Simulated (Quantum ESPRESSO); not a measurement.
# Core-hole calculation of the Cl K edge in RbCl (Pm-3m), part 2 of 4

What does one-electron theory with a core hole give for the Cl K edge of RbCl (Pm-3m)?

Quantum ESPRESSO 7.5; X-ray absorption near-edge structure, plane-wave PAW LDA, one-electron final states by a Lanczos continued fraction.

So far. Step 2 (The field without a hole): The mesh shows a gap of 5.33 eV, so the hole is first treated in a charged cell, without the excited electron. Step 3 (Spectrum without a core hole, Cl atom 2): Main maxima below 24 eV (height): 5.0 eV (2.59), 9.8 eV (1.00), 12.3 eV (0.82), 15.6 eV (1.07), 18.4 eV (1.46) and 22.8 eV (1.07). A K edge sees empty p states on the absorber.

## 6. The atom with a core hole

Level of this step: all-electron atom with a core hole and its PAW potential, LDA, scalar-relativistic (Quantum ESPRESSO).

The final state has one core electron fewer, so a PAW data set is made for an atom with that hole.

Cl.lda-nl-kjpaw-1sch.ld1.in reads:

```
&input
   title='Cl', zed=17., rel=1, iswitch=3, dft='PZ',
   config='1s1 2s2 2p6 3s2 3p6 3d-1'
/
&inputp
   file_pseudopw='Cl.lda-nl-kjpaw-1sch.UPF', author='',
   lpaw=.true.,
   pseudotype=3,
   lloc=2,
   which_augfun='PSQ',
   rmatch_augfun_nc=.true.,
   nlcc=.true.,
   new_core_ps=.true.,
   rcore=1.3,
   tm=.true.,
   zval=8,
   lgipaw_reconstruction=.true., use_paw_as_gipaw=.true.
/
5
3S  1  0  2.00  0.00  1.20  1.30  0.0
3S  1  0  0.00  6.20  1.20  1.30  0.0
3P  2  1  6.00  0.00  1.30  1.60  0.0
3P  2  1  0.00  3.20  1.30  1.60  0.0
3D  3  2  0.00  1.50  1.10  1.10  0.0
```

Command:

```console
$ ld1.x < Cl.lda-nl-kjpaw-1sch.ld1.in > Cl.lda-nl-kjpaw-1sch.ld1.out
```

Output:

```text
     [... banner and references ...]
PAW data will be used for GIPAW calculation
     --------------------------- All-electron run ----------------------------

     Cl
     scalar relativistic calculation

     atomic number is 17.00
     dft =PZ   lsd =0 sic =0 latt =0  beta=0.20 tr2=1.0E-14
     Exchange-correlation= PZ
                           (   1   1   0   0   0   0   0)
     mesh =1157 r(mesh) = 101.16842 a.u. xmin = -7.00 dx = 0.01250
     1 Ry =  13.60569312 eV, c = 137.03599908

     n l     nl                  e(Ry)          e(Ha)          e(eV)
     1 0     1S 1( 1.00)      -214.4565      -107.2282     -2917.8290
     2 0     2S 1( 2.00)       -20.9292       -10.4646      -284.7562
     2 1     2P 1( 6.00)       -16.9142        -8.4571      -230.1290
[...]
final scf error:  8.5E-15 reached in  36 iterations

     Etot =    -712.933733 Ry,    -356.466867 Ha,   -9699.957589 eV

     Ekin =     714.722891 Ry,     357.361445 Ha,    9724.300320 eV
     Encl =   -1743.980913 Ry,    -871.990456 Ha,  -23728.069109 eV
     Eh   =     361.619279 Ry,     180.809639 Ha,    4920.080937 eV
     Exc  =     -45.294990 Ry,     -22.647495 Ha,    -616.269738 eV

     normalization and overlap integrals

     s(1S/1S) =  1.000000  <r> =   0.0896  <r2> =    0.0108  r(max) =   0.0588
     s(1S/2S) = -0.001298
     s(1S/3S) = -0.000424
     s(2S/2S) =  1.000000  <r> =   0.4258  <r2> =    0.2151  r(max) =   0.3471
     s(2S/3S) = -0.000231
     s(2P/2P) =  1.000000  <r> =   0.3790  <r2> =    0.1784  r(max) =   0.2806
     s(2P/3P) = -0.000172
     s(3S/3S) =  1.000000  <r> =   1.4379  <r2> =    2.4127  r(max) =   1.1964
     s(3P/3P) =  1.000000  <r> =   1.6620  <r2> =    3.3377  r(max) =   1.2895

[...]
final scf error:  8.5E-15 reached in  36 iterations

     Etot =    -712.933733 Ry,    -356.466867 Ha,   -9699.957589 eV

     Ekin =     714.722891 Ry,     357.361445 Ha,    9724.300320 eV
     Encl =   -1743.980913 Ry,    -871.990456 Ha,  -23728.069109 eV
     Eh   =     361.619279 Ry,     180.809639 Ha,    4920.080937 eV
     Exc  =     -45.294990 Ry,     -22.647495 Ha,    -616.269738 eV

     normalization and overlap integrals

     s(1S/1S) =  1.000000  <r> =   0.0896  <r2> =    0.0108  r(max) =   0.0588
     s(1S/2S) = -0.001298
     s(1S/3S) = -0.000424
     s(2S/2S) =  1.000000  <r> =   0.4258  <r2> =    0.2151  r(max) =   0.3471
     s(2S/3S) = -0.000231
     s(2P/2P) =  1.000000  <r> =   0.3790  <r2> =    0.1784  r(max) =   0.2806
     s(2P/3P) = -0.000172
     s(3S/3S) =  1.000000  <r> =   1.4379  <r2> =    2.4127  r(max) =   1.1964
     s(3P/3P) =  1.000000  <r> =   1.6620  <r2> =    3.3377  r(max) =   1.2895

     ------------------------ End of All-electron run ------------------------

     ---------------------- Testing the pseudopotential ----------------------

     Cl
     scalar relativistic calculation

     atomic number is 17.00   valence charge is  8.00
     dft = SLA  PZ   NOGX NOGC   lsd =0 sic =0 latt =0  beta=0.20 tr2=1.0E-14
     mesh =1157 r(mesh) = 101.16842 xmin = -7.00 dx = 0.01250

     n l     nl             e AE (Ry)        e PS (Ry)    De AE-PS (Ry)
     1 0     3S   1( 2.00)       -1.70167       -1.70168        0.00002
     2 1     3P   1( 6.00)       -0.77163       -0.77164        0.00001

     eps = 8.3E-17  iter =  4

     Etot =    -712.933733 Ry,    -356.466867 Ha,   -9699.957589 eV
     Etotps =   -78.621494 Ry,     -39.310747 Ha,   -1069.699917 eV

     Ekin =      52.885453 Ry,      26.442727 Ha,     719.543245 eV
     Encl =    -122.473888 Ry,     -61.236944 Ha,   -1666.342138 eV
     Ehrt =      36.261926 Ry,      18.130963 Ha,     493.368632 eV
     Ecxc =     -45.294984 Ry,     -22.647492 Ha,    -616.269656 eV
     (Ecc =      -0.379933 Ry,      -0.189966 Ha,      -5.169246 eV)

     ---------------------- End of pseudopotential test ----------------------
```

Elapsed: 0.78 s, on 1 MPI rank of AMD EPYC 9R45, shared host; peak memory 0.12 GiB.

Removing the core electron and adding it to the valence shell costs the free atom 2820.4 eV.

## 7. Supercell with FCH, Cl atom 2

The holes are 6.5 Å apart. The excited electron is left out and a uniform background balances the charge.

scf.in reads:

```
&control
   calculation='scf', prefix='x', pseudo_dir='../pp', outdir='tmp', tprnfor=.true.
/
&system
   ibrav=0, nat=8, ntyp=3, nbnd=36
   ecutwfc=51, ecutrho=290
   occupations='fixed'
   tot_charge=1
/
&electrons
   conv_thr=8.0e-08, electron_maxstep=120
   mixing_beta=0.5
/
ATOMIC_SPECIES
Rb 1.0 Rb.lda-spn-kjpaw.UPF
Cl0 1.0 Cl.lda-nl-kjpaw-1sch.UPF
Cl 1.0 Cl.lda-nl-kjpaw.UPF
CELL_PARAMETERS angstrom
  3.74000000 3.74000000 3.74000000
  -3.74000000 3.74000000 -3.74000000
  -3.74000000 -3.74000000 3.74000000
ATOMIC_POSITIONS crystal
Rb   0.00000000 0.00000000 0.00000000
Rb   0.00000000 0.50000000 0.50000000
Rb   0.50000000 0.00000000 0.50000000
Rb   0.50000000 0.50000000 0.00000000
Cl0  0.50000000 0.00000000 0.00000000
Cl   0.50000000 0.50000000 0.50000000
Cl   0.00000000 0.00000000 0.50000000
Cl   0.00000000 0.50000000 0.00000000
K_POINTS automatic
4 4 4 0 0 0
```

Command:

```console
$ OMP_NUM_THREADS=1 mpirun --oversubscribe --bind-to none -np 4 pw.x -nk 4 -in scf.in > scf.out
```

Output:

```text
     [... banner and references ...]
[banner, memory and clock lines left out]
using ibrav=0 with symmetry is DISCOURAGED, use correct ibrav instead

     G-vector sticks info

     bravais-lattice index     =            0
     lattice parameter (alat)  =      12.2414  a.u.
     unit-cell volume          =    1412.1193 (a.u.)^3
     number of atoms/cell      =            8
     number of atomic types    =            3
     number of electrons       =        64.00
     number of Kohn-Sham states=           36
     kinetic-energy cutoff     =      51.0000  Ry
     charge density cutoff     =     290.0000  Ry
     scf convergence threshold =      8.0E-08
     mixing beta               =       0.5000
     number of iterations used =            8  plain     mixing
     Exchange-correlation= SLA  PZ   NOGX NOGC
                           (   1   1   0   0   0   0   0)

     celldm(1)=  12.241400  celldm(2)=   0.000000  celldm(3)=   0.000000
     celldm(4)=   0.000000  celldm(5)=   0.000000  celldm(6)=   0.000000

     crystal axes: (cart. coord. in units of alat)
               a(1) = (   0.577350   0.577350   0.577350 )
               a(2) = (  -0.577350   0.577350  -0.577350 )
               a(3) = (  -0.577350  -0.577350   0.577350 )

     reciprocal axes: (cart. coord. in units 2 pi/alat)
               b(1) = ( -0.000000  0.866025  0.866025 )
               b(2) = ( -0.866025  0.866025  0.000000 )
               b(3) = ( -0.866025 -0.000000  0.866025 )

     PseudoPot. #1 for Rb:     Pseudo is Projector augmented-wave + core cor, Zval =  9.0

     PseudoPot. #2 for Cl:     Pseudo is Projector augmented-wave + core cor, Zval =  8.0

[...]
Davidson diagonalization with overlap
     ethr =  1.82E-09,  avg # of iterations =  3.1

     total energy              =   -1240.76274839 Ry
     estimated scf accuracy    <       0.00000053 Ry

     iteration #  8     ecut=    51.00 Ry     beta= 0.50
     Davidson diagonalization with overlap
     ethr =  8.23E-10,  avg # of iterations =  2.0

     End of self-consistent calculation

          k =-0.0000 0.0000 0.0000 (  8685 PWs)   bands (ev):

   -20.2596 -20.1217 -20.1217 -20.1217 -14.5483  -8.2255  -8.0204  -8.0204
    -5.1067  -5.1067  -5.1067  -4.7527  -4.7527  -4.7527  -4.1037  -4.1037
    -4.1037  -4.0468  -3.8153  -3.8153  -1.5270  -1.5270  -1.5270   3.3773
     3.3773   3.3773   3.6706   3.6706   3.6706   4.2875   4.2875   4.2875
     8.6707   9.6044   9.8501   9.8505

     [... bands of 7 further k-points ...]

     highest occupied, lowest unoccupied level (ev):     4.2875    8.6707

!    total energy              =   -1240.76274852 Ry
     total all-electron energy =    -27297.021217 Ry
     estimated scf accuracy    <          1.9E-09 Ry

     The total energy is the sum of the following terms:
     one-electron contribution =     -32.40465701 Ry
     hartree contribution      =      48.11370760 Ry
     xc contribution           =    -105.25911413 Ry
     ewald contribution        =    -273.86293796 Ry
     one-center paw contrib.   =    -877.34974702 Ry

     convergence has been achieved in   8 iterations

     Forces acting on atoms (cartesian axes, Ry/au):

     atom    1 type  1   force =     0.00000000    0.00000000   -0.00000000
     atom    2 type  1   force =     0.00000000    0.00000000   -0.00000000
     atom    3 type  1   force =     0.00000000   -0.00000000    0.00000000
[...]
atom    7 type  3   force =     0.00000000   -0.00000000   -0.00000000
     atom    8 type  3   force =    -0.00000000    0.00000000    0.00000000

     Total force =     0.000000     Total SCF correction =     0.000000

     XML data file, charge density, pseudopotentials, collected wavefunctions
```

It took 8.4 s on 4 MPI ranks; peak memory 0.25 GiB.

Energy with the hole: -371394.894 eV, cores included.

## 8. Spectrum with FCH, Cl atom 2

The Lanczos recursion gives the spectrum without computing empty bands; each polarisation needs a run of its own on the full k mesh. xe0 is set between filled and empty states, and states below it are cut. The file of filecore holds the core orbital, taken from the hole-free data set.

xspectra.in reads:

```
&input_xspectra
   calculation='xanes_dipole', edge='K'
   prefix='x', outdir='tmp', xiabs=2, xe0=6.4791
   xonly_plot=.false., x_save_file='xanes.sav'
   xniter=3000, xcheck_conv=20, xerror=0.005
   xcoordcrys=.false., xepsilon(1)=1, xepsilon(2)=0, xepsilon(3)=0
/
&plot
   xnepoint=413, xemin=-10, xemax=45, terminator=.true., cut_occ_states=.true.
   xgamma=0.4
/
&pseudos
   filecore='../Cl.wfc'
/
&cut_occ
   cut_desmooth=0.1, cut_stepl=0.05, cut_stepu=0.05, cut_ierror=1e-5
/
4 4 4 0 0 0
```

Command:

```console
$ OMP_NUM_THREADS=1 mpirun --oversubscribe --bind-to none -np 4 xspectra.x -nk 4 -in xspectra.in > xspectra.out
```

Output:

```text
     [... banner and references ...]
Reading input_file

     calculation: xanes_dipole

     xepsilon  [cartesian coordinates]:   1.000000   0.000000   0.000000

     xonly_plot: FALSE
        => complete calculation: Lanczos + spectrum plot

     filecore (core-wavefunction file): ../Cl.wfc

     main plot parameters:
        cut_occ_states: TRUE
        gamma_mode:  constant
        -> using xgamma [eV]:  0.40
        xemin [eV]: -10.00
        xemax [eV]:  45.00
        xnepoint:  413
        xe0 [eV]:   6.479100 (energy zero read in input file)

     WARNING: variable ef_r is obsolete

                      Reading SCF save directory: x.save

     tmp/x.save/

     Exchange-correlation= PZ
                           (   1   1   0   0   0   0   0)

     G-vector sticks info

                           Getting the Fermi energy

     From SCF save directory:
        ehomo [eV]:    4.2875 (highest occupied level)
        elumo [eV]:    8.6707 (lowest occupied level)
        ef    [eV]:    4.2875

     -> ef (in eV) will be written in x_save_file

                           Energy zero of the spectrum

     -> ef will NOT be used as energy zero of the spectrum
       (because xe0 read in input file)

     G-vector sticks info

     bravais-lattice index     =            0
     lattice parameter (alat)  =      12.2414  a.u.
     unit-cell volume          =    1412.1193 (a.u.)^3
     number of atoms/cell      =            8
     number of atomic types    =            3
     number of electrons       =        64.00
     number of Kohn-Sham states=           36
     kinetic-energy cutoff     =      51.0000  Ry
     charge density cutoff     =     290.0000  Ry
     Exchange-correlation= PZ
                           (   1   1   0   0   0   0   0)

     celldm(1)=  12.241400  celldm(2)=   0.000000  celldm(3)=   0.000000
     celldm(4)=   0.000000  celldm(5)=   0.000000  celldm(6)=   0.000000

     crystal axes: (cart. coord. in units of alat)
               a(1) = (   0.577350   0.577350   0.577350 )
               a(2) = (  -0.577350   0.577350  -0.577350 )
               a(3) = (  -0.577350  -0.577350   0.577350 )

     reciprocal axes: (cart. coord. in units 2 pi/alat)
               b(1) = ( -0.000000  0.866025  0.866025 )
               b(2) = ( -0.866025  0.866025  0.000000 )
               b(3) = ( -0.866025 -0.000000  0.866025 )

     PseudoPot. #1 for Rb:     Pseudo is Projector augmented-wave + core cor, Zval =  9.0

     PseudoPot. #2 for Cl:     Pseudo is Projector augmented-wave + core cor, Zval =  8.0

     PseudoPot. #3 for Cl:     Pseudo is Projector augmented-wave + core cor, Zval =  7.0

     atomic species   valence    mass     pseudopotential
     Rb                9.00     1.00000     Rb( 1.00)
     Cl0               8.00     1.00000     Cl( 1.00)
     Cl                7.00     1.00000     Cl( 1.00)

     48 Sym. Ops., with inversion, found

   Cartesian axes

     site n.     atom                  positions (alat units)
         1        Rb     tau(   1) = (   0.0000000   0.0000000   0.0000000  )
         2        Rb     tau(   2) = (  -0.5773503   0.0000000   0.0000000  )
         3        Rb     tau(   3) = (   0.0000000   0.0000000   0.5773503  )
         4        Rb     tau(   4) = (   0.0000000   0.5773503   0.0000000  )
         5        Cl0    tau(   5) = (   0.2886751   0.2886751   0.2886751  )
         6        Cl     tau(   6) = (  -0.2886751   0.2886751   0.2886751  )
         7        Cl     tau(   7) = (  -0.2886751  -0.2886751   0.2886751  )
         8        Cl     tau(   8) = (  -0.2886751   0.2886751  -0.2886751  )

     number of k points=    64
                       cart. coord. in units 2pi/alat
        k(    1) = (  -0.0000000   0.0000000   0.0000000), wk =   0.0312500
        k(    2) = (  -0.2165064  -0.0000000   0.2165064), wk =   0.0312500
        k(    3) = (  -0.4330127  -0.0000000   0.4330127), wk =   0.0312500
        k(    4) = (  -0.6495191  -0.0000000   0.6495191), wk =   0.0312500
        k(    5) = (  -0.2165064   0.2165064   0.0000000), wk =   0.0312500
[...]
k(   62) = (  -0.8660254   1.2990381   0.8660254), wk =   0.0312500
        k(   63) = (  -1.0825318   1.2990381   1.0825318), wk =   0.0312500
        k(   64) = (  -1.2990381   1.2990381   1.2990381), wk =   0.0312500

     Dense  grid:   117983 G-vectors     FFT dimensions: (  72,  72,  72)

     Smooth grid:    69385 G-vectors     FFT dimensions: (  60,  60,  60)

     The potential is recalculated from file :
     tmp/x.save/charge-density

     Starting wfcs are   48 atomic wfcs
     Checking if some PAW data can be deallocated...

               Reading core wavefunction file for the absorbing atom

     ../Cl.wfc successfully read

                              Attributing the PAW radii
                     for the absorbing atom [units: Bohr radius]

        PAW proj 1: r_paw(l= 0)= 1.95  (1.5*r_cut)
        PAW proj 2: r_paw(l= 0)= 1.95  (1.5*r_cut)
        PAW proj 3: r_paw(l= 1)= 2.40  (1.5*r_cut)
        PAW proj 4: r_paw(l= 1)= 2.40  (1.5*r_cut)

        NB: The calculation will not necessary use all these r_paw values.
            - For a edge in the electric-dipole approximation,
              only the r_paw(l=1) values are used.
            - For a K edge in the electric-quadrupole approximation,
              only the r_paw(l=2) values are used.

            - For a L2 or L3 edge in the electric-quadrupole approximation,

              all projectors (s, p and d) are used.

                          Starting XANES calculation
                     in the electric dipole approximation

     Method of calculation based on the Lanczos recursion algorithm
        - STEP 1: Construction of a kpoint-dependent Lanczos basis,
          in which the Hamiltonian is tridiagonal (each 'iter'
          corresponds to the calculation of one more Lanczos vector)
        - STEP 2: Calculation of the cross-section as a continued fraction
          averaged over the k-points.

     ... Begin STEP 1 ...

        Radial transition matrix element(s) used in the calculation of the
        initial vector of the Lanczos basis (|tilde{phi}_abs> normalized)
        | For PAW proj. (l=1) #1: radial matrix element =   0.019254763
        | For PAW proj. (l=1) #2: radial matrix element =   0.026369894

NB: the    16 k-point are not all listed below because npool=  4
        |-------------------------------------------------------------
        ! k-point #     1:  (-0.0000,  0.0000,  0.0000),  0.0312,   1
        |-------------------------------------------------------------
 okvan= T
        |   Norm of the initial Lanczos vector: 0.18065196E-01
        |   Estimated error at iter     20:   1.00561282
        |   Estimated error at iter     40:   0.33196999
        |   Estimated error at iter     60:   0.31808085
        |   Estimated error at iter     80:   0.12594013
        |   Estimated error at iter    100:   0.01337376
[...]
!   => CONVERGED at iter    160 with error=  0.00121824
        |-------------------------------------------------------------
        ! k-point #     2:  (-0.2165, -0.0000,  0.2165),  0.0312,   1
        |-------------------------------------------------------------
 okvan= T
        |   Norm of the initial Lanczos vector: 0.18064293E-01
[...]
!   => CONVERGED at iter    420 with error=  0.00408290
        |-------------------------------------------------------------
     [... 13 further k-points ...]
        ! k-point #    16:  (-1.2990,  0.6495,  0.6495),  0.0312,   1
        |-------------------------------------------------------------
 okvan= T
        |   Norm of the initial Lanczos vector: 0.18065016E-01
[...]
|   Estimated error at iter    380:   0.00539617
        |   Estimated error at iter    400:   0.01037990
        |   Estimated error at iter    420:   0.01201978
        !   => CONVERGED at iter    440 with error=  0.00154886

     Results of STEP 1 successfully written in x_save_file
     x_save_file name:
     ->  xanes.sav
     x_save_file version:  2

     ... End STEP 1 ...

     ... Begin STEP 2 ...

     The spectrum is calculated using the following parameters:
        xe0 [eV]:    6.4791
        the occupied states are elimintate from the spectrum
        xemin [eV]: -10.00
        xemax [eV]:  45.00
        xnepoint:  413
        constant broadening parameter [eV]:    0.400
        Core level energy [eV]:  -2822.
         (from electron binding energy of neutral atoms in X-ray data booklet)

     Cross-section successfully written in xanes.dat

     ... End STEP 2 ...

                                END JOB XSpectra
```

Wall time 23 s (4 MPI ranks); peak memory 0.19 GiB; 93 s of CPU time.

The Cl K spectrum, Cl atom 2, full core hole (charged cell) (energy from the lowest empty level; intensity scaled to a mean of 1 over the first 20 eV; the points at xe0, where the cut of filled states can leave a spike, are interpolated):

```
E (eV)  intensity
  -2.0       0.05
  -1.5       0.06
  -1.0       0.07
  -0.5       0.09
   0.0       0.13
   0.5       0.22
   1.0       0.35
   1.5       0.68
   2.0       1.11
   2.5       1.31
   3.0       1.58
   3.5       1.42
   4.0       1.63
   4.5       1.80
   5.0       1.85
   5.5       1.70
   6.0       1.61
   6.5       1.02
   7.0       0.80
   7.5       0.51
   8.0       0.43
   8.5       0.53
   9.0       0.65
   9.5       0.82
  10.0       0.82
  10.5       0.61
  11.0       0.45
  11.5       0.50
  12.0       0.67
  12.5       0.75
  13.0       0.83
  13.5       0.95
  14.0       0.81
  14.5       0.92
  15.0       0.98
  15.5       0.97
  16.0       0.99
  16.5       0.97
  17.0       0.99
  17.5       1.40
  18.0       1.59
  18.5       1.67
  19.0       1.34
  19.5       1.13
  20.0       1.04
  20.5       1.05
  21.0       1.02
  21.5       0.86
  22.0       0.56
  22.5       0.53
  23.0       0.73
  23.5       0.83
  24.0       1.04
  24.5       1.51
  25.0       1.25
  25.5       1.07
  26.0       1.11
  26.5       1.29
  27.0       1.02
  27.5       0.89
  28.0       0.87
  28.5       0.71
  29.0       0.81
  29.5       1.12
  30.0       1.08
  30.5       0.80
  31.0       0.72
  31.5       0.78
  32.0       0.89
```

Main maxima below 24 eV (height): 3.2 eV (1.60), 4.8 eV (1.89), 15.3 eV (1.00), 16.2 eV (1.07), 18.4 eV (1.71) and 20.2 eV (1.11). 

The hole costs E(hole) − E(ground) = 2818.85 eV, and the lowest empty level of the hole cell lies at 8.67 eV, which puts the zero at 2827.52 eV. One term is added: -17.80 eV, since the hole is spin-paired here and a spin-polarised one costs that much less in the free atom (computed apart). The photon energy is then 2809.72 eV. The functional and the charged cell's background leave an error in such absolute values: in the free atom LDA prices this hole 9.7 eV below PBE (computed apart), and PBE is itself good to a few eV.

(Continued in part 3 of 4.)

[Banner, clock and machine lines of the logs are left out without a mark of their own.]

[Logs are printed without paths, hosts, clocks, repeated set-up lines and the standing remarks that a program may print on its own settings, such as how far it seeks lower states.]

[Hosts, paths, dates, database ids (printed as entryN), source tags and the programs' standing remarks are cut or masked in the printed files.]

[Lists of maxima count a maximum above −3 eV only where it reaches 4 % of the highest in the window and stands out from its surroundings by 2 % of it (1.5 % where it reaches 55 %); shoulders and weaker maxima are passed over, and of the rest the first, up to two pre-edge ones and the few strongest are named.]
